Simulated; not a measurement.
# Angle-resolved view of bilayer T-SnS2, part 2 of 2

Wanted: the bands by layer, the work function or ionisation potential, and valence spectra of bilayer T-SnS2.

DFT, PBEsol, plane-wave PAW, default files, scalar-relativistic (the session's first sound run).

So far, gap on the k-mesh (eV): step 2 (relaxation) 1.36.

**3. Layer-resolved bands, DOS and potential (continued)**

Regions along c: top from 14.4 to 20.6 Å, middle from 11.0 to 13.1 Å. The middle region lies between layers and holds no atom.

States with weight above 0.08 nearest the zero at K of the zone, within the window kept, -7.2 to 5.3 eV (levels that the program groups as degenerate share a row):

```csv
E (eV),"weight, total","weight, top","weight, middle"
-3.89,1.00,0.36,0.13
-3.64,1.00,0.40,0.09
-3.37,1.00,0.05,0.10
-3.36,1.00,0.41,0.09
-1.21,1.00,0.26,0.23
-0.87,1.00,0.03,0.31
-0.85,1.00,0.65,0.13
-0.43,1.00,0.19,0.19
2.57,1.00,0.01,0.20
2.67,1.00,0.57,0.18
```

States with weight above 0.08 nearest the zero at Γ of the zone, within the window kept, -7.2 to 5.3 eV (levels that the program groups as degenerate share a row):

```csv
E (eV),"weight, total","weight, top","weight, middle"
-1.58,1.00,0.28,0.23
-0.65,2.00,0.50,0.31
-0.52,2.00,0.46,0.17
-0.39,1.00,0.28,0.26
-0.22,2.00,0.90,0.16
-0.11,2.00,0.29,0.24
2.26,1.00,0.30,0.08
3.03,1.00,0.32,0.11
3.65,1.00,0.29,0.09
3.77,1.00,0.23,0.07
```

States with weight above 0.08 nearest the zero at M of the zone, within the window kept, -7.2 to 5.3 eV (levels that the program groups as degenerate share a row):

```csv
E (eV),"weight, total","weight, top","weight, middle"
-2.48,1.00,0.32,0.10
-2.44,1.00,0.24,0.27
-2.33,1.00,0.24,0.06
-2.19,1.00,0.36,0.21
-0.87,1.00,0.22,0.20
-0.53,1.00,0.31,0.15
-0.51,1.00,0.33,0.24
-0.23,1.00,0.22,0.12
1.36,1.00,0.39,0.15
1.67,1.00,0.21,0.12
```

The largest force component on a free atom is 0.076 eV/Å. The relaxation held a dispersion term that this run leaves out, so the two needn't agree; the term doesn't enter the levels.

**4. With spin–orbit coupling**

This step: DFT, PBEsol, plane-wave PAW, default files, with spin-orbit coupling.

Spin–orbit coupling splits and shifts levels of heavy atoms, so the bands are solved again with spinors.

The input, input.yaml:

```yaml
crystal:
  lattice:
    - [3.6233817178, 0.0, 0.0]
    - [-1.8116908589, 3.1379406152, 0.0]
    - [0.0, 0.0, 24.0915385915]
  atoms:
    - { symbol: S, position: [0.3333333333, 0.6666666667, 0.6779640379] }
    - { symbol: Sn, position: [0.6666666667, 0.3333333333, 0.6167259122] }
    - { symbol: S, position: [0.0, 0.0, 0.555402443] }
    - { symbol: S, position: [0.6666666667, 0.3333333333, 0.4445942182] }
    - { symbol: Sn, position: [0.3333333333, 0.6666666667, 0.3833274033] }
    - { symbol: S, position: [0.0, 0.0, 0.3220004344] }
kpoints:
  mp_grid: { grid: [12, 12, 1] }
  band_path:
    path:
      - [0.3333333333333, 0.3333333333333, 0.0]
      - [0.0, 0.0, 0.0]
      - [0.5, 0.0, 0.0]
      - [0.3333333333333, 0.3333333333333, 0.0]
    npoints: 20
scf:
  occupations: { method: fermi_dirac, width: 0.02 }
  n_extra_bands: 16
hamiltonian:
  xc: pbesol
  pseudopotentials: { kind: paw_fr }
output:
  forces: true
  write_potential: true
  volumetric_format: []
  fatbands: true
magnetization:
  noncollinear: true
  spin_orbit: true
```

Run with:

```
> dft run input.yaml --threads 2 --pin off --max-ram 4096MiB --backend cpu --events-out ev --progress --plain --runs-dir out
```

The job ended after 4.4 min (2 threads of Intel Xeon Platinum 8175M at 2.50GHz (Skylake/Cascade Lake), shared host; peak memory 1.6 GiB; 8.8 min of CPU time).

This step gave:

| Item | Value |
| --- | --- |
| free energy | -15445.7997 eV |
| Fermi energy | 0.5046 eV |
| gap on the path | 1.354 eV |
| least direct gap on the path | 1.597 eV |
| valence top on path | 0.0097 eV |
| ionisation potential, upper face | 6.650 eV |
| upper vacuum level less the lowest empty level (Kohn–Sham affinity) | 5.287 eV |
| ionisation potential, lower face | 6.650 eV |

Electronic bands along the path, in eV, zero at the valence-band maximum; v1 is the highest filled band, c1 the lowest empty one:

```csv
point,v4,v3,v2,v1,c1,c2,c3,c4
K,-0.86,-0.85,-0.44,-0.43,2.57,2.57,2.67,2.67
halfway,-0.57,-0.56,-0.02,-0.01,2.75,2.75,2.99,2.99
Γ,-0.14,-0.14,-0.09,-0.09,2.26,2.26,3.03,3.03
halfway,-0.21,-0.20,-0.05,-0.05,2.38,2.39,2.66,2.66
M,-0.51,-0.51,-0.23,-0.23,1.36,1.36,1.67,1.67
halfway,-0.65,-0.64,-0.38,-0.38,2.23,2.23,2.36,2.36
K,-0.86,-0.85,-0.44,-0.43,2.57,2.57,2.67,2.67
```

Of the projections kept (layer 1, layer 2, layer 3, remaining atoms, not projected), the largest for each band there; the rest of the weight can lie on other orbitals:

```csv
point,v4,v3,v2,v1,c1,c2,c3,c4
K,layer 1 0.63,layer 1 0.62,remaining atoms 0.55,remaining atoms 0.56,remaining atoms 0.93,remaining atoms 0.93,layer 2 0.33,layer 2 0.33
Γ,remaining atoms 0.64,remaining atoms 0.64,remaining atoms 0.64,remaining atoms 0.64,remaining atoms 0.48,remaining atoms 0.48,remaining atoms 0.46,remaining atoms 0.46
M,remaining atoms 0.45,remaining atoms 0.45,remaining atoms 0.55,remaining atoms 0.55,remaining atoms 0.29,remaining atoms 0.29,remaining atoms 0.60,remaining atoms 0.60
K,layer 1 0.63,layer 1 0.62,remaining atoms 0.55,remaining atoms 0.56,remaining atoms 0.93,remaining atoms 0.93,layer 2 0.33,layer 2 0.33
```

The two runs compared:

```csv
quantity,this run,base run,difference
"ionisation potential, upper face (eV)",6.6503,6.6559,-0.00560
upper vacuum level less the lowest empty level (Kohn–Sham affinity) (eV),5.287,5.2929,-0.00590
gap on the k-mesh (eV),1.3634,1.3629,4.3e-4
```

On this path the gap is indirect, 1.35 eV, with the valence top between K and Γ and the conduction bottom at M. The least direct gap is 1.60 eV.

**5. Before relaxation**

This step: DFT, PBEsol, plane-wave PAW, default files, scalar-relativistic.

The unrelaxed cell shows how much of the result comes from relaxation.

The input, input.yaml:

```yaml
crystal:
  lattice:
    - [3.67584688, 0.0, 0.0]
    - [-1.83792344, 3.183376779, 0.0]
    - [0.0, 0.0, 24.0915385915]
  atoms:
    - { symbol: S, position: [0.333333333, 0.666666667, 0.68868738] }
    - { symbol: Sn, position: [0.666666667, 0.333333333, 0.628049572] }
    - { symbol: S, position: [0.0, 0.0, 0.567397315] }
    - { symbol: S, position: [0.666666667, 0.333333333, 0.432602685] }
    - { symbol: Sn, position: [0.333333333, 0.666666667, 0.371964877] }
    - { symbol: S, position: [0.0, 0.0, 0.31131262] }
kpoints:
  mp_grid: { grid: [12, 12, 1] }
scf:
  occupations: { method: fermi_dirac, width: 0.02 }
  n_extra_bands: 8
hamiltonian:
  xc: pbesol
  pseudopotentials: { kind: paw }
output:
  forces: true
  write_potential: true
  volumetric_format: []
  efg: { contact_densities: true }
  dos:
    projected: true
    de: 0.05
    e_range: [-30, 12]
    method: { smearing: { sigma: 0.12, scheme: gaussian } }
  eigenstates:
    kpoints:
      - [0.33333333, 0.33333333, 0.0]
      - [0.31666667, 0.31666667, 0.0]
      - [0.3, 0.3, 0.0]
      - [0.28333333, 0.28333333, 0.0]
      - [0.26666667, 0.26666667, 0.0]
      - [0.25, 0.25, 0.0]
      # [... 40 more points ...]
      - [0.36666667, 0.26666667, 0.0]
      - [0.35, 0.3, 0.0]
    e_range: [-8.0, 6.0]
    unfold:
      supercell_matrix: [[1, 0, 0], [0, 1, 0], [0, 0, 1]]
      layers:
        axis: 3
        edges: [0.145279, 0.402277, 0.454518, 0.545482, 0.597723, 0.854721]
```

The job ended after 36 s (2 threads; peak memory 0.72 GiB; 70 s of CPU time).

Numbers from this step:

| Property | Result |
| --- | --- |
| free energy | -15441.6294 eV |
| Fermi energy | 0.2398 eV |
| gap on the k-mesh | 1.470 eV |
| share of occupied states in no projected shell | 0.0056 of the occupied states in the window |
| ionisation potential, upper face | 6.8 eV |
| upper vacuum level less the lowest empty level (Kohn–Sham affinity) | 5.330 eV |
| ionisation potential, lower face | 6.8 eV |

A(k,E), total over k along the path and E. Zero: valence-band maximum.

Values in eV⁻¹, 12 rows by 16 columns, each cell a mean:
```
0.1 0.1 0.2 0.5 2.2 2.3 1.2 1.5 2.0 1.8 1.8 1.8 1.8 1.3 0.1 0.1
0.1 0.1 0.1 0.2 0.2 1.0 1.9 1.7 0.4 0.1 0.1 0.1 0.1 0.1 0.1 0.1
1.7 1.8 1.8 1.8 1.8 1.8 1.5 1.8 1.8 1.8 0.6 0.1 0.1 0.3 1.7 1.7
0.1 0.1 0.1 0.1 0.1 0.1 0.5 0.2 0.1 0.2 1.3 1.8 1.8 1.7 0.3 0.1
0.1 0.1 0.2 0.2 0.2 0.3 0.4 0.4 0.3 0.3 0.2 0.2 0.3 0.2 0.1 0.1
3.1 2.5 2.2 3.1 4.4 5.3 7.7 6.7 3.8 3.3 3.5 3.6 3.5 3.5 3.1 3.2
0.7 1.3 2.5 2.5 2.1 3.8 1.3 2.4 4.2 3.5 1.5 0.7 0.7 0.5 0.7 0.6
0.6 1.9 1.5 2.2 2.8 0.2 0.1 0.1 1.2 1.3 2.5 3.2 3.2 3.2 1.9 0.6
4.9 3.1 3.0 1.6 0.1 0.1 0.1 0.1 0.1 1.1 1.6 0.4 0.2 0.5 2.4 4.8
0.3 0.7 0.3 0.1 0.5 1.1 1.1 1.1 0.8 0.2 0.3 1.6 1.8 1.8 1.4 0.3
0.1 0.1 0.5 1.7 1.4 0.8 0.7 0.8 1.1 1.7 1.1 0.1 0.1 0.1 0.1 0.1
1.2 1.7 1.4 0.1 0.0 0.0 0.0 0.0 0.0 0.1 0.8 1.7 1.7 1.7 1.6 1.2
```
Columns: k along the path (Å⁻¹) from 0 to 2.70; rows upwards: E (eV) from -6.96 to 5.21.

Peaks of A(k,E) at the labelled points: for each region the eleven nearest the zero at most, each over 6 % of that point's highest, and the highest may be left out; weight and spread sum the levels within three half widths or 0.3 eV, so near peaks share levels. Peaks of the spectral function, the first 40 of 71 rows:

```csv
point,weight on,E (eV),A (1/eV),weight near the peak,rms spread of levels (eV)
K,total,-3.62,12.24,4,0.056
K,total,-3.18,8.392,2,0
K,total,-0.78,5.825,3,0.079
K,total,-0.64,9.249,4,0.124
K,total,-0.46,5.543,3,0.087
K,total,2.7,7.801,2,0.012
K,top,-3.62,3.726,1.314,0.062
K,top,-3.18,2.325,0.545,0
K,top,-0.78,1.653,0.946,0.08
K,top,-0.62,3.005,1.183,0.115
K,top,2.72,2.46,0.62,0.002
K,middle,-3.64,0.959,0.309,0.054
K,middle,-3.18,0.423,0.097,0
K,middle,-0.78,0.994,0.488,0.078
K,middle,-0.64,1.446,0.618,0.122
K,middle,-0.46,0.752,0.441,0.087
K,middle,2.7,0.841,0.215,0.012
Γ,total,-5.06,4.169,1,0
Γ,total,-4.7,4.18,1,0
Γ,total,-1.14,4.409,1,0
Γ,total,-0.54,17.27,5,0.048
Γ,total,-0.14,16.05,5,0.113
Γ,total,2.16,4.096,1,0
Γ,total,2.66,4.12,1,0
Γ,total,3.66,7.522,2,0.021
Γ,top,-5.06,1.347,0.322,0
Γ,top,-4.7,1.444,0.347,0
Γ,top,-1.14,1.299,0.295,0
Γ,top,-0.54,5.02,1.469,0.05
Γ,top,-0.14,4.6,1.464,0.115
Γ,top,2.16,1.364,0.334,0
Γ,top,2.66,1.359,0.33,0
Γ,top,3.66,2.37,0.631,0.021
Γ,middle,-5.06,0.792,0.194,0
Γ,middle,-4.7,0.524,0.122,0
Γ,middle,-1.14,0.946,0.232,0
Γ,middle,-0.44,0.995,0.435,0.14
Γ,middle,-0.14,0.787,0.36,0.141
Γ,middle,2.16,0.349,0.086,0
Γ,middle,2.66,0.289,0.07,0
```

From the valence-band maximum. The planar mean, electrostatic potential by z:

```csv
z (Å),"planar mean, electrostatic potential (eV)"
0.0,6.80
0.5,6.80
1.0,6.80
1.5,6.80
2.0,6.80
2.5,6.80
3.0,6.80
3.5,6.80
4.0,6.80
4.5,6.80
5.0,6.79
5.5,6.73
6.0,6.44
6.5,5.03
7.0,-0.551
7.5,-4.22
8.0,-4.74
8.5,-3.13
9.0,-0.760
9.5,-3.57
10.0,-4.79
10.5,-3.94
11.0,0.542
11.5,5.43
12.0,6.38
12.5,5.78
13.0,1.82
13.5,-3.53
14.0,-4.81
14.5,-3.96
15.0,-0.971
15.5,-2.50
16.0,-4.61
16.5,-4.50
17.0,-1.64
17.5,4.41
18.0,6.32
18.5,6.70
19.0,6.78
19.5,6.79
20.0,6.80
20.5,6.80
21.0,6.80
21.5,6.80
22.0,6.80
22.5,6.80
23.0,6.80
23.5,6.80
```

Levels are drawn here with a half width of 0.08 eV, so heights of A(k,E) don't compare between steps with other widths.

The two runs compared:

```csv
quantity,this run,base run,difference
"ionisation potential, upper face (eV)",6.8,6.6559,0.144
upper vacuum level less the lowest empty level (Kohn–Sham affinity) (eV),5.3305,5.2929,0.0376
gap on the k-mesh (eV),1.4695,1.3629,0.107
```

The two runs differ clearly in the gap on the k-mesh: 1.47 eV against 1.36 eV.

**6. Other settings**

This step: DFT, PBEsol, plane-wave PAW, default files, scalar-relativistic; changed: scf.occupations.method = "tetrahedron_uncorrected".

Some settings are changed to see whether the read-outs move.

The input, input.yaml:

```yaml
crystal:
  lattice:
    - [3.6233817178, 0.0, 0.0]
    - [-1.8116908589, 3.1379406152, 0.0]
    - [0.0, 0.0, 24.0915385915]
  atoms:
    - { symbol: S, position: [0.3333333333, 0.6666666667, 0.6779640379] }
    - { symbol: Sn, position: [0.6666666667, 0.3333333333, 0.6167259122] }
    - { symbol: S, position: [0.0, 0.0, 0.555402443] }
    - { symbol: S, position: [0.6666666667, 0.3333333333, 0.4445942182] }
    - { symbol: Sn, position: [0.3333333333, 0.6666666667, 0.3833274033] }
    - { symbol: S, position: [0.0, 0.0, 0.3220004344] }
kpoints:
  mp_grid: { grid: [12, 12, 1] }
scf:
  occupations: { method: tetrahedron_uncorrected }
  n_extra_bands: 8
hamiltonian:
  xc: pbesol
  pseudopotentials: { kind: paw }
output:
  forces: true
  write_potential: true
  volumetric_format: []
  dos:
    projected: true
    de: 0.05
    e_range: [-30, 12]
    method: { smearing: { sigma: 0.12, scheme: gaussian } }
```

Elapsed: 11 s, on 2 threads; peak memory 0.56 GiB.

Numbers from this step:

- free energy: -15441.6031 eV
- Fermi energy: -0.1969 eV
- gap on the k-mesh: 1.363 eV
- share of occupied states in no projected shell: 0.0058 of the occupied states in the window
- ionisation potential, upper face: 6.656 eV
- upper vacuum level less the lowest empty level (Kohn–Sham affinity): 5.293 eV
- ionisation potential, lower face: 6.656 eV

Side by side:

```csv
quantity,this run,base run,difference
gap on the k-mesh (eV),1.3629,1.3629,2.4e-6
```

The ionisation potential, upper vacuum level less the lowest empty level (Kohn–Sham affinity) and gap on the k-mesh move by 0.00 eV at most against the base run, and the converged energy is the same to the last digits.

**7. Summary of results**

```json
{"ionisation potential": "6.66 eV", "electron affinity (Kohn–Sham)": "5.29 eV"}
```

What this shows: The valence top of bilayer T-SnS2 lies 6.66 eV below the vacuum and the lowest empty level 5.29 eV without spin–orbit coupling (6.65 and 5.29 eV with it). The gap on the path is indirect, from a point between K and Γ to M; with spin–orbit coupling it is indirect, from a point between K and Γ to M, 1.35 eV. At 1486.7 eV the valence spectrum has its highest listed peaks within 13 eV at 0.4 eV (S 3p), 0.9 eV (S 3p), 2.4 eV (S 3p), 6.9 eV (Sn 5s) and 11.3 eV (S 3s), and the deeper Sn 4d line at 20.8 eV is higher still (without the spin–orbit splitting that a measurement shows). The shell named is the one with most of the intensity, cross sections included, not always the one with most states there. In the main run, from 1486.7 eV towards hard X-rays the S 3s share grows by 11 points, as its cross section falls more slowly with photon energy than those of the shells it gains on. With spin-orbit coupling on, the ionisation potential stays within 0.02 eV. With the starting cell and positions, the ionisation potential moves from 6.66 to 6.80 eV. The structure comes from a computed Materials Project entry, not from a measurement. Semilocal functionals put filled localised shells such as Sn 4d too near the top of the filled states. The slab is slightly polar and has no dipole correction: the values for both faces are one reading in the middle of a sloping vacuum, and the faces differ by about 0.05 eV. The affinity uses the Kohn–Sham gap, which is too small, so the true affinity is lower and the true ionisation potential usually higher.

[Logs are printed without paths, hosts, clocks, repeated set-up lines and the standing remarks that a program may print on its own settings, such as how far it seeks lower states.]

[Hosts, paths, dates, database ids (printed as entryN), source tags and the programs' standing remarks are cut or masked in the printed files.]

[Maps of the electrostatic potential energy from the program leave out the sawtooth potential of an applied field or a dipole correction, so their vacuum need not be flat; work functions include it.]
